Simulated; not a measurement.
# V_Al-V_O (0) in a 80-atom cell of Al2O3 (R-3c), part 2 of 2

One charge state (0) of a complex in Al2O3 (R-3c), run in a cell of 80 host atoms with 1 Al and 1 O taken out.

Plane-wave PAW DFT, PBEsol; relaxation and single points of a defect supercell.

So far: Set-up; Geometry, PBEsol.

## Step 3: Single point on the relaxed structure

Level of this step: plane-wave PAW DFT, PBEsol; single point of a neutral defect supercell on the structure relaxed with PBEsol; PAW set soft_1.

Defect states can disperse in a cell of this size, so the energy is taken again at a 2×2×2 shifted mesh, on the relaxed structure. This run also reports how far each state near the gap is spread, and the spin density at the nuclei.

The sampling is now a 2×2×2 shifted mesh.

File q0_M1.point/input.yaml:

```yaml
crystal:
  checkpoint: "../q0_M1.relax.run"
  host: checkpoint
basis:
  ecutwfc: 420
  xc_grid: 2
hamiltonian:
  xc: pbesol
  pseudopotentials: { kind: paw, paw: { folder: soft_1 }, xc_functional: pbe }
kpoints:
  mp_grid: { grid: [2, 2, 2], shift: [0.5, 0.5, 0.5] }
magnetization:
  spin_polarized: true
  initial_magnetization: 1
  spin_locking: { lock_magnetization: hard }
scf:
  occupations: { method: fermi_dirac, width: 0.01 }
  max_iter: 80
output:
  forces: true
  eigenvalues: true
  charged_corrections:
    epsilon: [3.29, 3.29, 3.26]
    static_epsilon: [9.66, 9.66, 11.75]
    defect_position: [0.525512, 0.35197, 0.449054]
  eigenstates: { localisation: true }
  populations: true
  efg: {}
checkpoint:
  read: "../q0_M1.relax.run"
  write: "../q0_M1.point.run"
  compress: false
  write_wavefunctions: false
  write_every: 100000
```

Command:

```console
$ dft run input.yaml --threads 4 --pin off --max-ram 7536MiB --backend cpu --events-out ev --progress --plain --runs-dir out
```

Numbers of over 12 decimals in the logs are rounded to 6 here.

Output:

```text
[...]
crystal.checkpoint: the structure is that of <dir>, a `relax` run, at its step 7: its result, under pbesol at a charge of 0 e; 78 atoms read, 0 with a starting moment; crystal.structure_sha256 for this input is
[...]
Crystal: 78 atoms, lattice volume = 684.717 Å³
Basis set: ecut = 420 eV, 13355 PW (Γ), exchange–correlation on 144×144×144 points (8 copies of the dense FFT grid, shifted against one another)
Bands: 266, of which v1, the nominal top of the filled ones, is band 188 counted from 1 (187 counted from 0)
Symmetry: 1 space group operations
[...]
k-points: 4 of 8 (time reversal used)
[...]
Stability of the state it starts from, as read at its close in the collinear treatment: not read negative (Ritz values of 1 − χ₀K, real part plus size of imaginary part, from 1.0 to 1.1, by its mixing steps under no symmetry); [...]
Starting moments: Σ|m| = 1 μB on 78 of 78 sites; this step starts from the density that it was given
[...]
iter 1 solved again at ethr=6.20e-5 eV; its pass at ethr=3.10e-3 eV (dr2=2.32e-1 eV) is discarded
SCF iter   1: F=—  HF=-42735.894031 eV  |F-HF|=—  |Δ(HF+E_count)|=         —  Δρ=4.89e-3 (↑2.41e-4 ↓4.89e-3)  dr2=2.28e-1  dr2_m=3.76e-2  M=1.000 μB ∫|m|=1.084 μB  β_m=0.30  ethr=6.20e-5  ⟨swp⟩=11.5  Hψ=14306  notcnv=0  defer=18
[...]
spin=Collinear: Kerker preconditioning applied to the charge; magnetization (m = ρ↑ − ρ↓) channel mixes plain (no charge-response kernel on spin).
SCF iter   2: F=—  HF=-42735.896331 eV  |F-HF|=—  |Δ(HF+E_count)|=   2.30e-3  Δρ=3.70e-3 (↑6.79e-4 ↓3.70e-3)  dr2=1.17e-1  dr2_m=1.70e-2  M=1.000 μB ∫|m|=1.089 μB  β_m=0.24  ethr=6.08e-5  ⟨swp⟩=2.0  Hψ=2625  notcnv=0  defer=129
[...]
SCF iter  17: F=-42735.887188 eV  HF=-42735.887188 eV  |F-HF|=1.89e-9  |Δ(HF+E_count)|=  6.55e-11  Δρ=4.96e-7 (↑4.47e-8 ↓4.96e-7)  dr2=2.36e-9  dr2_m=3.74e-10  M=1.000 μB ∫|m|=1.079 μB  ethr=2.59e-12  ⟨swp⟩=2.0  Hψ=3586  notcnv=0
SCF 1 converged in 17 iterations: F = -42735.887188 eV  dr2 = 2.36e-9
[...]
SCF converged after 17 iterations
[...]
Magnetization: 1.0000 μB (188.0000 up, 187.0000 down)
Absolute magnetization: 1.0795 μB (∫|ρ↑−ρ↓|, with the PAW one-centre terms)
[...]
Per-site moments (μB) at R_I (Å): [(-0.000467242, 0.764537), (-5.137773243310046e-5, 0.760741), (3.93379137241579e-5, 0.758356), [... 75 left out ...]
Free energy (F): -42735.887188 eV
[...]
Internal energy: -42735.882354 eV  (E = F + TS)
E sigma→0 (E₀):  -42735.884771 eV
Entropy (-TS):   -0.004834 eV (-0.062 meV/atom)
Fermi energy:    7.640431 (↑ 9.512986, ↓ 7.640431) eV
[...]
--- Forces (eV/Å), atoms counted from 1 ---
  atom   1  Al     0.01673109    -0.00045875    -0.04628490
  atom   2  Al    -0.00677403     0.00313569     0.02358200
  [... 12 atoms left out ...]
  atom  15  O     -0.00360122     0.00015174    -0.00835166
  [... 1 atom left out ...]
  atom  17  O      0.00078363     0.01375878     0.00584861
  [... 1 atom left out ...]
  atom  19  O      0.01338232     0.02568380    -0.04090410
  [... 5 atoms left out ...]
  atom  25  O      0.02470790    -0.03584450    -0.02700160
  [... 14 atoms left out ...]
  atom  40  Al    -0.02183032    -0.01908354    -0.00441456
  [... 5 atoms left out ...]
  atom  46  O     -0.00836705    -0.00701789     0.01144898
  [... 1 atom left out ...]
  atom  48  O     -0.00949420     0.00318647    -0.01297971
  [... 2 atoms left out ...]
  atom  51  Al     0.01477131     0.00354853     0.04468174
  atom  52  Al    -0.00309637     0.00593224    -0.01121931
  [... 2 atoms left out ...]
  atom  55  O     -0.01114234    -0.01923706     0.01437259
  [... 23 atoms left out ...]
  max |Σ_I F_I| component: 1.23e-5 eV/Å
--- PAW observables at the nuclei: V_zz in 10²¹ V/m², potentials from the cell's mean, atoms counted from 1 ---
  [... 28 lines on atoms farther from the defect left out ...]
  atom  15  O  V_zz =    -4.263786   η = 0.4448   by run symmetry: allowed
            electrostatic potential = -624.017161 V   contact ρ = 2145.063869 e/Å³   contact ρ_s (e/Å³): all electrons -0.007691, valence -0.007438
  [... 2 lines on atoms farther from the defect left out ...]
  atom  17  O  V_zz =    -4.244055   η = 0.8632   by run symmetry: allowed
[...]
atom  19  O  V_zz =    -3.649358   η = 0.9534   by run symmetry: allowed
[...]
atom  25  O  V_zz =    -3.711846   η = 0.8218   by run symmetry: allowed
[...]
atom  40  Al V_zz =    +3.219599   η = 0.1713   by run symmetry: allowed
[...]
atom  46  O  V_zz =    -2.845286   η = 0.7789   by run symmetry: allowed
[...]
atom  48  O  V_zz =    -3.307772   η = 0.6969   by run symmetry: allowed
[...]
atom  51  Al V_zz =    +2.561479   η = 0.5958   by run symmetry: allowed
[...]
atom  52  Al V_zz =    +1.849153   η = 0.6078   by run symmetry: allowed
[...]
atom  55  O  V_zz =    -3.276405   η = 0.7730   by run symmetry: allowed
[...]
--- Band table (eV; the first three rows and the last of 8) ---
[...]
[... further k-points left out ...]
--- Löwdin populations: 78 sites ---
  site symbol       q [e]    m [muB]
     0     Al      1.7442    -0.0033
     1     Al      1.7466    -0.0004
  [... 12 atoms left out ...]
    14      O      6.7589     0.0002
  [... 1 atom left out ...]
    16      O      6.7840     0.0559
  [... 1 atom left out ...]
    18      O      6.6885     0.2821
  [... 5 atoms left out ...]
    24      O      6.6913     0.2758
  [... 14 atoms left out ...]
    39     Al      1.7063    -0.0007
  [... 5 atoms left out ...]
    45      O      6.7848     0.0770
  [... 1 atom left out ...]
    47      O      6.7710     0.0009
  [... 2 atoms left out ...]
    50     Al      1.6981    -0.0017
    51     Al      1.7169    -0.0004
  [... 2 atoms left out ...]
    54      O      6.7709     0.0089
  [... 23 atoms left out ...]
  spilling = 0.007956 (of n_electrons = 375.000000)
```

Elapsed: 4.7 min, on 4 threads of Arm Neoverse N1, shared host; peak memory 3.8 GiB; 17 min of CPU time.

Under PBEsol at a 2×2×2 shifted mesh the largest force component on this structure is 0.09 eV/Å.

From eigenstates.tsv, first k-point; energies on the run's zero. The participation number counts the atoms that a state is spread over, of 78; bands count from 0.

```
spin  band  energy (eV)  occupation  participation  largest share on  share
down   181        6.986        1.00           33.4                O5   0.07
down   182        7.025        1.00           26.2                O9   0.12
down   183        7.184        1.00           12.9               O25   0.18
down   184        7.425        1.00            6.6               O17   0.35
down   185        7.473        1.00            5.4               O46   0.40
down   186        7.596        0.99            3.6               O24   0.50
down   187        7.751        0.00            5.6               O25   0.29
down   188       11.585        0.00           10.3              Al40   0.23
down   189       13.768        0.00           71.8              Al40   0.03
down   190       14.893        0.00           32.0              Al51   0.10
down   191       15.137        0.00           20.2              Al40   0.15
  up   182        6.962        1.00           28.6                O9   0.09
  up   183        7.022        1.00           29.5                O9   0.10
  up   184        7.182        1.00           10.1               O25   0.21
  up   185        7.268        1.00            8.6               O17   0.26
  up   186        7.372        1.00            7.2               O46   0.26
  up   187        7.441        1.00            4.9               O24   0.43
  up   188       11.581        0.00           10.3              Al40   0.23
  up   189       13.760        0.00           71.8              Al40   0.03
  up   190       14.885        0.00           32.9              Al51   0.10
  up   191       15.131        0.00           19.8              Al40   0.15
  up   192       15.703        0.00           26.4              Al52   0.12
```

Löwdin populations of the atoms near the centre, and their excess over far atoms of the same element, which can also hold differences between inequivalent host sites (the log counts sites from 0):

```
atom  distance from the centre (Å)  electrons  excess
 O17                          2.24      6.784   0.012
 O46                          2.27      6.785   0.013
Al51                          2.35      1.698  -0.047
 O25                          2.38      6.691  -0.081
 O19                          2.39      6.689  -0.083
 O15                          2.66      6.759  -0.013
Al40                          2.71      1.706  -0.038
Al52                          2.85      1.717  -0.028
```

The largest moments in the atoms' spheres: O19 0.22, O25 0.22, O24 0.07, O46 0.06, O77 0.05, O74 0.05 μB.

Contact couplings A = (2/3) μ0 ge μB gN μN ρs / (2S h), for each element's most abundant magnetic isotope:

| atom | isotope | distance from the centre (Å) | contact spin density (e/Å³) | A (MHz) |
| --- | --- | --- | --- | --- |
| O25 | 17O | 2.38 | 0.204 | -18.3 |
| O19 | 17O | 2.39 | 0.199 | -17.9 |
| Al32 | 27Al | 3.49 | -0.0614 | -10.6 |
| Al61 | 27Al | 2.95 | -0.0572 | -9.9 |
| Al33 | 27Al | 3.89 | -0.0532 | -9.2 |
| Al62 | 27Al | 3.43 | -0.0530 | -9.2 |
| Al10 | 27Al | 3.06 | -0.0512 | -8.8 |
| Al20 | 27Al | 3.72 | -0.0490 | -8.5 |
| O77 | 17O | 4.42 | 0.0688 | -6.2 |
| O74 | 17O | 4.77 | 0.0653 | -5.9 |

From the caveats of place-levels on the PBEsol run of this state at a 2×2×2 shifted mesh, each cut to its opening words:

- charge 0 (1 μB): its displacements don't fall off away from the defect: farther atoms stand 0.03 Å off the host's places

## Step 4: Summary of results

* charge: 0
* total moment: 1.00 μB, locked in the input
* energy gained in the first finished relaxation of this state as set up: 5.70 eV, from the randomly displaced start
* largest displacement from the ideal sites: 0.26 Å
* atoms nearest to the centre: O 2.24, O 2.27, Al 2.35, O 2.38, O 2.39, O 2.66, Al 2.71 Å
* states at the filling edge: filled in part
* largest moment in an atom's sphere: 0.22 μB on O19; 1 other comes within a tenth of that

In words: At charge 0 the cell relaxes by 5.70 eV from its start (a figure that depends in part on that start) in its first finished relaxation; after the last one (PBEsol) atoms stand up to 0.26 Å from the ideal sites. place-levels (PBEsol) holds charge 0 at 1 μB, and puts (+1/0) at 0.28 eV and (0/−1) at 0.92 eV above the valence top, with a gap of 6.04 eV. The energy fell by 5.697 eV from the randomly displaced start; against the sites as typed, Al40 ends farthest off, by 0.26 Å, once the mean shift is taken out. Under PBEsol at a 2×2×2 shifted mesh, some levels at the filling edge are filled in part, under a smearing of 0.01 eV. Limits: PBEsol makes the gap too small and tends to spread out bound carriers.

[Logs are printed without paths, hosts, clocks, repeated set-up lines and the standing remarks that a program may print on its own settings, such as how far it seeks lower states.]

[Hosts, paths, dates, database ids (printed as entryN), source tags and the programs' standing remarks are cut or masked in the printed files.]

[A defect's name tells the site on which it was built; relaxed atoms can leave that site.]

[For some hosts the program warned that the k-mesh of the response run may be too coarse for force constants and the static dielectric constant; such warnings are not shown here.]
